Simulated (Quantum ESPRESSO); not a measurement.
# AlAs under biaxial strain, [111] free

How do the gap, the valleys and the masses of AlAs change in a film strained to its substrate, grown along [111]? The cell was relaxed beforehand at this level; its volume lies 3.6 % over that of the starting entry.

Program: Quantum ESPRESSO 7.5. Level of theory: DFT PBE, spin-orbit coupling, plane waves, PseudoDojo fully relativistic norm-conserving pseudopotentials, table fr-pbe-0.4-standard. Results are calculated unless marked as measured.

### Step 1. Set-up

It takes space group F-43m (No. 216, cubic). The conventional cell has a = 5.728 Å, b = 5.728 Å, c = 5.728 Å, α = 90.00°, β = 90.00°, γ = 90.00°. Al has 4 As at 2.48 Å nearest. As has 4 Al at 2.48 Å nearest. Farther neighbours are not listed.

### Step 2. Ground state

The ground state of the cell from which the strained cells are made.

The input, scf.in:

```
&CONTROL
  calculation = 'scf'
  prefix      = 'x'
  outdir      = './tmp'
  pseudo_dir  = './pseudo'
  tprnfor     = .true.
  tstress     = .true.
/
&SYSTEM
  ibrav       = 0
  nat         = 2
  ntyp        = 2
  ecutwfc     = 84.0
  occupations = 'fixed'
  nbnd        = 22
  noncolin    = .true.
  lspinorb    = .true.
/
&ELECTRONS
  conv_thr         = 1.0d-12
  mixing_beta      = 0.7
  electron_maxstep = 100
/
ATOMIC_SPECIES
 Al     26.9815  Al.upf
 As     74.9216  As.upf
CELL_PARAMETERS angstrom
     0.000000000    2.864175691    2.864175691
     2.864175691    0.000000000    2.864175691
     2.864175691    2.864175691    0.000000000
ATOMIC_POSITIONS crystal
 Al     0.000000000   0.000000000   0.000000000
 As     0.750000000   0.750000000   0.750000000
K_POINTS automatic
 6 6 6 0 0 0
```

Command:

```console
$ OMP_NUM_THREADS=1 mpirun -n 4 pw.x -nk 4 -in scf.in > scf.out
```

The program printed:

```text
Program PWSCF v.7.5

     This program is part of the open-source Quantum ESPRESSO suite
     for quantum simulation of materials; please cite
         "P. Giannozzi et al., J. Phys.:Condens. Matter 21 395502 (2009);
         "P. Giannozzi et al., J. Phys.:Condens. Matter 29 465901 (2017);
         "P. Giannozzi et al., J. Chem. Phys. 152 154105 (2020);
     in publications or presentations arising from this work. More details at

     Message from routine setup:
[...]
Total force =     0.000000     Total SCF correction =     0.000000

     Computing stress (Cartesian axis) and pressure

          total   stress  (Ry/bohr**3)                   (kbar)     P=        0.27
[...]
0.00000000   0.00000182   0.00000000            0.00        0.27        0.00
  -0.00000000  -0.00000000   0.00000182           -0.00       -0.00        0.27

     Writing all to output data dir ./tmp/x.save/ :
     XML data file, charge density, pseudopotentials, collected wavefunctions

   JOB DONE.
[key lines of the parts left out:]
!    total energy              =    -216.78918886 Ry
convergence has been achieved in  11 iterations
```

Wall time 35 s (4 MPI ranks of Intel Xeon at 2.80GHz (Skylake/Cascade Lake), shared host); peak memory 0.16 GiB.

Numbers from this step:

- free energy: -2949.5672 eV
- energy per atom: -1474.7836 eV
- volume per atom: 23.50 Å³
- pressure: 0.02700 GPa
- gap on the ground-state mesh: 1.398 eV

At this level the gap is 1.40 eV on the k-mesh of the self-consistent run, which can miss the band edges.

### Step 3. Cell, strain +0 %

The unstrained member of the series.

The input, relax.in:

```
&CONTROL
  calculation   = 'relax'
  prefix        = 'x'
  outdir        = './tmp'
  pseudo_dir    = './pseudo'
  tprnfor       = .true.
  tstress       = .true.
  forc_conv_thr = 1.5d-04
  etot_conv_thr = 1.0d-06
  nstep         = 40
/
&SYSTEM
  ibrav       = 0
  nat         = 2
  ntyp        = 2
  ecutwfc     = 84.0
  occupations = 'smearing'
  smearing    = 'gaussian'
  degauss     = 0.001
  noncolin    = .true.
  lspinorb    = .true.
/
&ELECTRONS
  conv_thr         = 1.0d-10
  mixing_beta      = 0.7
  electron_maxstep = 100
/
&IONS
/
ATOMIC_SPECIES
 Al     26.9815  Al.upf
 As     74.9216  As.upf
CELL_PARAMETERS angstrom
     0.000330971    2.864506662    2.864506662
     2.864506662    0.000330971    2.864506662
     2.864506662    2.864506662    0.000330971
ATOMIC_POSITIONS crystal
 Al     0.000000000   0.000000000   0.000000000
 As     0.750000000   0.750000000   0.750000000
K_POINTS automatic
 6 6 6 0 0 0
```

Command:

```console
$ OMP_NUM_THREADS=1 mpirun -n 4 pw.x -nk 4 -in relax.in > relax.out
```

The program printed:

```text
[banner, memory and clock lines left out]
Program PWSCF v.7.5

     Message from routine setup:
     using ibrav=0 with symmetry is DISCOURAGED, use correct ibrav instead

     G-vector sticks info

     bravais-lattice index     =            0
     lattice parameter (alat)  =       7.6553  a.u.
     unit-cell volume          =     317.1764 (a.u.)^3
     number of atoms/cell      =            2
     number of atomic types    =            2
[...]
Gradient error          =      3.2E-05 Ry/Bohr

     bfgs converged in   1 scf cycles and   0 bfgs steps
     (criteria: energy <  1.0E-06 Ry, force <  1.5E-04 Ry/Bohr)

     End of BFGS Geometry Optimization

     Final energy             =    -216.7891889287 Ry
Begin final coordinates

ATOMIC_POSITIONS (crystal)
Al               0.0000000000        0.0000000000        0.0000000000
As               0.7500000000        0.7500000000        0.7500000000
End final coordinates

     XML data file, charge density, pseudopotentials, collected wavefunctions
[key lines of the parts left out:]
!    total energy              =    -216.78918893 Ry
the Fermi energy is     6.4674 ev
convergence has been achieved in   9 iterations
```

The job ended after 56 s (4 MPI ranks; peak memory 0.17 GiB).

No atom moved by 0.005 Å in the relaxation.

The pressure is 0.01 GPa.

### Step 4. Band edges, strain +0 %

Central differences along 13 directions give the curvature at each extremum. Two step lengths are used, which the caption names.

The input, bands.in:

```
&CONTROL
  verbosity = 'high'
  calculation   = 'bands'
  prefix        = 'x'
  outdir        = './tmp'
  pseudo_dir    = './pseudo'
/
&SYSTEM
  nbnd = 34
  ibrav       = 0
  nat         = 2
  ntyp        = 2
  ecutwfc     = 84.0
  occupations = 'smearing'
  smearing    = 'gaussian'
  degauss     = 0.001
  noncolin    = .true.
  lspinorb    = .true.
/
&ELECTRONS
  diago_full_acc = .true.
  diago_thr_init = 1.0d-9
  conv_thr         = 1.0d-10
  mixing_beta      = 0.7
  electron_maxstep = 100
/
ATOMIC_SPECIES
 Al     26.9815  Al.upf
 As     74.9216  As.upf
CELL_PARAMETERS angstrom
     0.000330971    2.864506662    2.864506662
     2.864506662    0.000330971    2.864506662
     2.864506662    2.864506662    0.000330971
ATOMIC_POSITIONS crystal
 Al     0.000000000   0.000000000   0.000000000
 As     0.750000000   0.750000000   0.750000000
K_POINTS crystal
 212
   0.000000000 -0.500000000 -0.500000000 1
   0.000002107 -0.481763984 -0.481763984 1
   0.018236016 -0.499997893 -0.481763984 1
   0.018236016 -0.481763984 -0.499997893 1
   0.012896300 -0.487103700 -0.474210379 1
  -0.012893321 -0.487106680 -0.500000000 1
   0.012896300 -0.474210379 -0.487103700 1
  -0.012893321 -0.500000000 -0.487106680 1
      [... 204 more points cut here ...]
```

Command:

```console
$ OMP_NUM_THREADS=1 mpirun -n 4 pw.x -nk 4 -in bands.in > bands.out
```

The program printed:

```text
[banner, memory and clock lines left out]
Program PWSCF v.7.5

     Atomic positions and unit cell read from directory:
     ./tmp/x.save/

     Message from routine setup:
     using ibrav=0 with symmetry is DISCOURAGED, use correct ibrav instead

     G-vector sticks info

     bravais-lattice index     =            0
     lattice parameter (alat)  =       7.6553  a.u.
     unit-cell volume          =     317.1764 (a.u.)^3
     number of atoms/cell      =            2
     number of atomic types    =            2
     number of electrons       =        18.00
[...]
k =-0.6814 0.0000 0.0000 (  4120 PWs)   bands (ev):

[...]
18.9343  18.9343

          k =-0.7071 0.0258 0.0000 (  4131 PWs)   bands (ev):

[...]
19.2065  19.2094

          k =-0.7071 0.0000 0.0258 (  4131 PWs)   bands (ev):

[...]
19.2065  19.2094

     [... levels at further points cut ...]
          k = 0.0112-0.0112-0.0112 (  4111 PWs)   bands (ev):

[...]
6.2127   6.2127   7.9197   7.9197  10.3323  10.3324  10.3642  10.3644
    10.3666  10.3669  14.8321  14.8321  15.0722  15.0730  15.0730  15.0739
    17.4329  17.4329

     XML data file, pseudopotentials, collected wavefunctions
```

It took 4.7 min on 4 MPI ranks; peak memory 0.09 GiB; 19 min of CPU time.

Principal masses from central differences at 0.008 and 0.03 1/Å; none where several bands meet, where no mass tensor could be fitted or where the gap at the point is too small for a parabola; 0.04 and 0.08 1/Å away from Γ, extrapolated to zero step, since the plane-wave count jumps with k. Band extrema:

```tsv
band	point	k1	k2	k3	valleys in the zone	degeneracy	E - E_VBM (eV)	direct gap there (eV)	m1 (m_e)	m2 (m_e)	m3 (m_e)	DOS mass of one valley (m_e)	conductivity mass (m_e)	non-parabolicity (1/eV)
conduction	(0,0.5,0.5)	0	0.5	0.5	3	2	1.398	3.528	0.243	0.243	0.896	0.375	0.321	-
conduction	Γ	0	0	0	1	2	1.671	1.671	0.102	0.102	0.102	0.102	0.102	0.69
conduction	(0,0,0.5)	0	0	0.5	4	2	1.913	2.725	0.141	0.141	1.65	0.321	0.203	-
valence	Γ	0	0	0	1	4	0	1.671	-	-	-	-	-	-
```

The gap is 1.398 eV.

### Step 5. Cell, strain -0.5 %

The strain in the plane is imposed. The free axis is adjusted in a few runs until its stress vanishes, with the ions relaxed where symmetry leaves them free; the last run is shown.

The cell differs from the one that the last finished run ended in (α 60.0 → 59.7°, β 60.0 → 59.7°, γ 60.0 → 59.7°).

relax.in, as its differences from that of step 3:

```diff
@@ -33,5 +33,5 @@
 CELL_PARAMETERS angstrom
-     0.000330971    2.864506662    2.864506662
-     2.864506662    0.000330971    2.864506662
-     2.864506662    2.864506662    0.000330971
+     0.014613661    2.864468473    2.864468473
+     2.864468473    0.014613661    2.864468473
+     2.864468473    2.864468473    0.014613661
 ATOMIC_POSITIONS crystal
```

Command:

```console
$ OMP_NUM_THREADS=1 mpirun -n 4 pw.x -nk 4 -in relax.in > relax.out
```

The program printed:

```text
[banner, memory and clock lines left out]
Program PWSCF v.7.5

     Message from routine setup:
     using ibrav=0 with symmetry is DISCOURAGED, use correct ibrav instead

     G-vector sticks info

     bravais-lattice index     =            0
     lattice parameter (alat)  =       7.6553  a.u.
     unit-cell volume          =     314.7912 (a.u.)^3
     number of atoms/cell      =            2
     number of atomic types    =            2
[...]
bfgs converged in   5 scf cycles and   4 bfgs steps
     (criteria: energy <  1.0E-06 Ry, force <  1.5E-04 Ry/Bohr)

     End of BFGS Geometry Optimization

     Final energy             =    -216.7890998515 Ry

     File ./tmp/x.bfgs deleted, as requested
Begin final coordinates

ATOMIC_POSITIONS (crystal)
Al              -0.0003636400       -0.0003636400       -0.0003636400
As               0.7503636400        0.7503636400        0.7503636400
End final coordinates

     XML data file, charge density, pseudopotentials, collected wavefunctions
[key lines of the parts left out:]
!    total energy              =    -216.78909985 Ry
the Fermi energy is     6.5916 ev
convergence has been achieved in   2 iterations
```

Run time: 2.4 min. Hardware: 4 MPI ranks; peak memory 0.17 GiB; 9.5 min of CPU time.

No atom moved by 0.005 Å in the relaxation.

With a free strain of +0.27 %, built into this cell, the stress on the free axis is gone.

### Step 6. Band edges, strain -0.5 %

The input, bands.in:

```
&CONTROL
  verbosity = 'high'
  calculation   = 'bands'
  prefix        = 'x'
  outdir        = './tmp'
  pseudo_dir    = './pseudo'
/
&SYSTEM
  nbnd = 34
  ibrav       = 0
  nat         = 2
  ntyp        = 2
  ecutwfc     = 84.0
  occupations = 'smearing'
  smearing    = 'gaussian'
  degauss     = 0.001
  noncolin    = .true.
  lspinorb    = .true.
/
&ELECTRONS
  diago_full_acc = .true.
  diago_thr_init = 1.0d-9
  conv_thr         = 1.0d-10
  mixing_beta      = 0.7
  electron_maxstep = 100
/
ATOMIC_SPECIES
 Al     26.9815  Al.upf
 As     74.9216  As.upf
CELL_PARAMETERS angstrom
     0.014613661    2.864468473    2.864468473
     2.864468473    0.014613661    2.864468473
     2.864468473    2.864468473    0.014613661
ATOMIC_POSITIONS crystal
 Al    -0.000363640  -0.000363640  -0.000363640
 As     0.750363640   0.750363640   0.750363640
K_POINTS crystal
 212
   0.000000000  0.500000000  0.500000000 1
   0.000093034  0.518235773  0.518235773 1
   0.018235773  0.500093033  0.518235773 1
   0.018235773  0.518235773  0.500093033 1
   0.012960423  0.512960423  0.525789277 1
  -0.012828854  0.512828854  0.500000000 1
   0.012960423  0.525789277  0.512960423 1
  -0.012828854  0.500000000  0.512828854 1
      [... 204 more points cut here ...]
```

Command:

```console
$ OMP_NUM_THREADS=1 mpirun -n 4 pw.x -nk 4 -in bands.in > bands.out
```

The program printed:

```text
[banner, memory and clock lines left out]
Program PWSCF v.7.5

     Atomic positions and unit cell read from directory:
     ./tmp/x.save/

     Message from routine setup:
     using ibrav=0 with symmetry is DISCOURAGED, use correct ibrav instead

     G-vector sticks info

     bravais-lattice index     =            0
     lattice parameter (alat)  =       7.6553  a.u.
     unit-cell volume          =     314.7912 (a.u.)^3
     number of atoms/cell      =            2
     number of atomic types    =            2
     number of electrons       =        18.00
[...]
k = 0.7347-0.0018-0.0018 (  4105 PWs)   bands (ev):

[...]
19.0517  19.0523

          k = 0.7089 0.0240-0.0018 (  4104 PWs)   bands (ev):

[...]
19.3118  19.3161

          k = 0.7089-0.0018 0.0240 (  4104 PWs)   bands (ev):

[...]
19.3118  19.3161

     [... levels at further points cut ...]
          k = 0.0112-0.0112-0.0112 (  4063 PWs)   bands (ev):

[...]
6.3026   6.3033   8.0554   8.0556  10.3917  10.3948  10.4670  10.4697
    10.4871  10.4874  14.9538  14.9538  15.1688  15.1695  15.1697  15.1706
    17.5415  17.5415

     XML data file, pseudopotentials, collected wavefunctions
```

The job ended after 4.5 min (4 MPI ranks; peak memory 0.12 GiB).

Principal masses from central differences at 0.008 and 0.03 1/Å; none where several bands meet, where no mass tensor could be fitted or where the gap at the point is too small for a parabola; 0.04 and 0.08 1/Å away from Γ, extrapolated to zero step, since the plane-wave count jumps with k; none for the valence maximum, since another band lies close below it and the curvature changes within a few kT or between the two step lengths. Band extrema:

```tsv
band	point	k1	k2	k3	valleys in the zone	degeneracy	E - E_VBM (eV)	direct gap there (eV)	m1 (m_e)	m2 (m_e)	m3 (m_e)	DOS mass of one valley (m_e)	conductivity mass (m_e)	non-parabolicity (1/eV)
conduction	(0,0.5,0.5)	0	0.5	0.5	3	2	1.363	3.524	0.226	0.26	0.884	0.373	0.319	-
conduction	Γ	0	0	0	1	2	1.706	1.706	0.101	0.106	0.106	0.104	0.104	0.68
conduction	(0,0,0.5)	0	0	0.5	3	2	1.898	2.747	0.14	0.143	1.65	0.321	0.204	-
valence	Γ	0	0	0	1	2	0	1.706	-	-	-	-	-	-
```

The gap is 1.363 eV, -35 meV against the first member of the series.

### Step 7. Cell, strain +0.5 %

The cell differs from the one that the last finished run ended in (α 59.7 → 60.3°, β 59.7 → 60.3°, γ 59.7 → 60.3°).

relax.in, as its differences from that of step 5:

```diff
@@ -33,5 +33,5 @@
 CELL_PARAMETERS angstrom
-     0.014613661    2.864468473    2.864468473
-     2.864468473    0.014613661    2.864468473
-     2.864468473    2.864468473    0.014613661
+    -0.013811692    2.864684878    2.864684878
+     2.864684878   -0.013811692    2.864684878
+     2.864684878    2.864684878   -0.013811692
 ATOMIC_POSITIONS crystal
```

Command:

```console
$ OMP_NUM_THREADS=1 mpirun -n 4 pw.x -nk 4 -in relax.in > relax.out
```

The program printed:

```text
[banner, memory and clock lines left out]
Program PWSCF v.7.5

     Message from routine setup:
     using ibrav=0 with symmetry is DISCOURAGED, use correct ibrav instead

     G-vector sticks info

     bravais-lattice index     =            0
     lattice parameter (alat)  =       7.6558  a.u.
     unit-cell volume          =     319.5852 (a.u.)^3
     number of atoms/cell      =            2
     number of atomic types    =            2
[...]
bfgs converged in   4 scf cycles and   3 bfgs steps
     (criteria: energy <  1.0E-06 Ry, force <  1.5E-04 Ry/Bohr)

     End of BFGS Geometry Optimization

     Final energy             =    -216.7891127905 Ry

     File ./tmp/x.bfgs deleted, as requested
Begin final coordinates

ATOMIC_POSITIONS (crystal)
Al               0.0003355679        0.0003355679        0.0003355679
As               0.7496644321        0.7496644321        0.7496644321
End final coordinates

     XML data file, charge density, pseudopotentials, collected wavefunctions
[key lines of the parts left out:]
!    total energy              =    -216.78911279 Ry
the Fermi energy is     6.3393 ev
convergence has been achieved in   5 iterations
```

It took 2.1 min on 4 MPI ranks; peak memory 0.17 GiB.

Hardly anything moved in the relaxation; the energy changed by under 0.2 meV an atom.

With a free strain of -0.22 %, built into this cell, the stress on the free axis is gone.

### Step 8. Band edges, strain +0.5 %

The input, bands.in:

```
&CONTROL
  verbosity = 'high'
  calculation   = 'bands'
  prefix        = 'x'
  outdir        = './tmp'
  pseudo_dir    = './pseudo'
/
&SYSTEM
  nbnd = 34
  ibrav       = 0
  nat         = 2
  ntyp        = 2
  ecutwfc     = 84.0
  occupations = 'smearing'
  smearing    = 'gaussian'
  degauss     = 0.001
  noncolin    = .true.
  lspinorb    = .true.
/
&ELECTRONS
  diago_full_acc = .true.
  diago_thr_init = 1.0d-9
  conv_thr         = 1.0d-10
  mixing_beta      = 0.7
  electron_maxstep = 100
/
ATOMIC_SPECIES
 Al     26.9815  Al.upf
 As     74.9216  As.upf
CELL_PARAMETERS angstrom
    -0.013811692    2.864684878    2.864684878
     2.864684878   -0.013811692    2.864684878
     2.864684878    2.864684878   -0.013811692
ATOMIC_POSITIONS crystal
 Al     0.000335568   0.000335568   0.000335568
 As     0.749664432   0.749664432   0.749664432
K_POINTS crystal
 212
   0.000000000  0.500000000  0.500000000 1
  -0.000087928  0.518237150  0.518237150 1
   0.018237150  0.499912072  0.518237150 1
   0.018237150  0.518237150  0.499912072 1
   0.012833438  0.512833438  0.525791225 1
  -0.012957787  0.512957787  0.500000000 1
   0.012833438  0.525791225  0.512833438 1
  -0.012957787  0.500000000  0.512957787 1
      [... 204 more points cut here ...]
```

Command:

```console
$ OMP_NUM_THREADS=1 mpirun -n 4 pw.x -nk 4 -in bands.in > bands.out
```

The program printed:

```text
[banner, memory and clock lines left out]
Program PWSCF v.7.5

     Atomic positions and unit cell read from directory:
     ./tmp/x.save/

     Message from routine setup:
     using ibrav=0 with symmetry is DISCOURAGED, use correct ibrav instead

     G-vector sticks info

     bravais-lattice index     =            0
     lattice parameter (alat)  =       7.6558  a.u.
     unit-cell volume          =     319.5852 (a.u.)^3
     number of atoms/cell      =            2
     number of atomic types    =            2
     number of electrons       =        18.00
[...]
k = 0.7312 0.0017 0.0017 (  4159 PWs)   bands (ev):

[...]
18.8224  18.8229

          k = 0.7054 0.0275 0.0017 (  4164 PWs)   bands (ev):

[...]
19.0349  19.0393

          k = 0.7054 0.0017 0.0275 (  4164 PWs)   bands (ev):

[...]
19.0349  19.0393

     [... levels at further points cut ...]
          k = 0.0112-0.0112-0.0112 (  4183 PWs)   bands (ev):

[...]
6.1467   6.1481   7.7800   7.7802  10.2201  10.2223  10.2458  10.2460
    10.3174  10.3195  14.7121  14.7122  14.9766  14.9774  14.9776  14.9785
    17.3245  17.3245

     XML data file, pseudopotentials, collected wavefunctions
```

Run time: 4.5 min. Hardware: 4 MPI ranks; peak memory 0.13 GiB.

Principal masses from central differences at 0.008 and 0.03 1/Å; none where several bands meet, where no mass tensor could be fitted or where the gap at the point is too small for a parabola; 0.04 and 0.08 1/Å away from Γ, extrapolated to zero step, since the plane-wave count jumps with k; none for the valence maximum, since another band lies close below it and the curvature changes within a few kT or between the two step lengths. Band extrema:

```tsv
band	point	k1	k2	k3	valleys in the zone	degeneracy	E - E_VBM (eV)	direct gap there (eV)	m1 (m_e)	m2 (m_e)	m3 (m_e)	DOS mass of one valley (m_e)	conductivity mass (m_e)	non-parabolicity (1/eV)
conduction	(0,0.5,0.5)	0	0.5	0.5	3	2	1.389	3.517	0.229	0.262	0.905	0.378	0.323	-
conduction	Γ	0	0	0	1	2	1.591	1.591	0.098	0.098	0.102	0.0994	0.0994	0.71
conduction	(0,0,0.5)	0	0	0.5	3	2	1.885	2.7	0.139	0.142	1.66	0.32	0.203	-
valence	Γ	0	0	0	1	2	0	1.591	-	-	-	-	-	-
```

The gap is 1.389 eV, -9 meV against the first member of the series.

(Part 1 of 3 ends here.)

[Launcher and loader lines and one remark on files are left out of these logs.]

[Logs are printed without paths, hosts, clocks, repeated set-up lines and the standing remarks that a program may print on its own settings, such as how far it seeks lower states.]

[Hosts, paths, dates, database ids (printed as entryN), source tags and the programs' standing remarks are cut or masked in the printed files.]
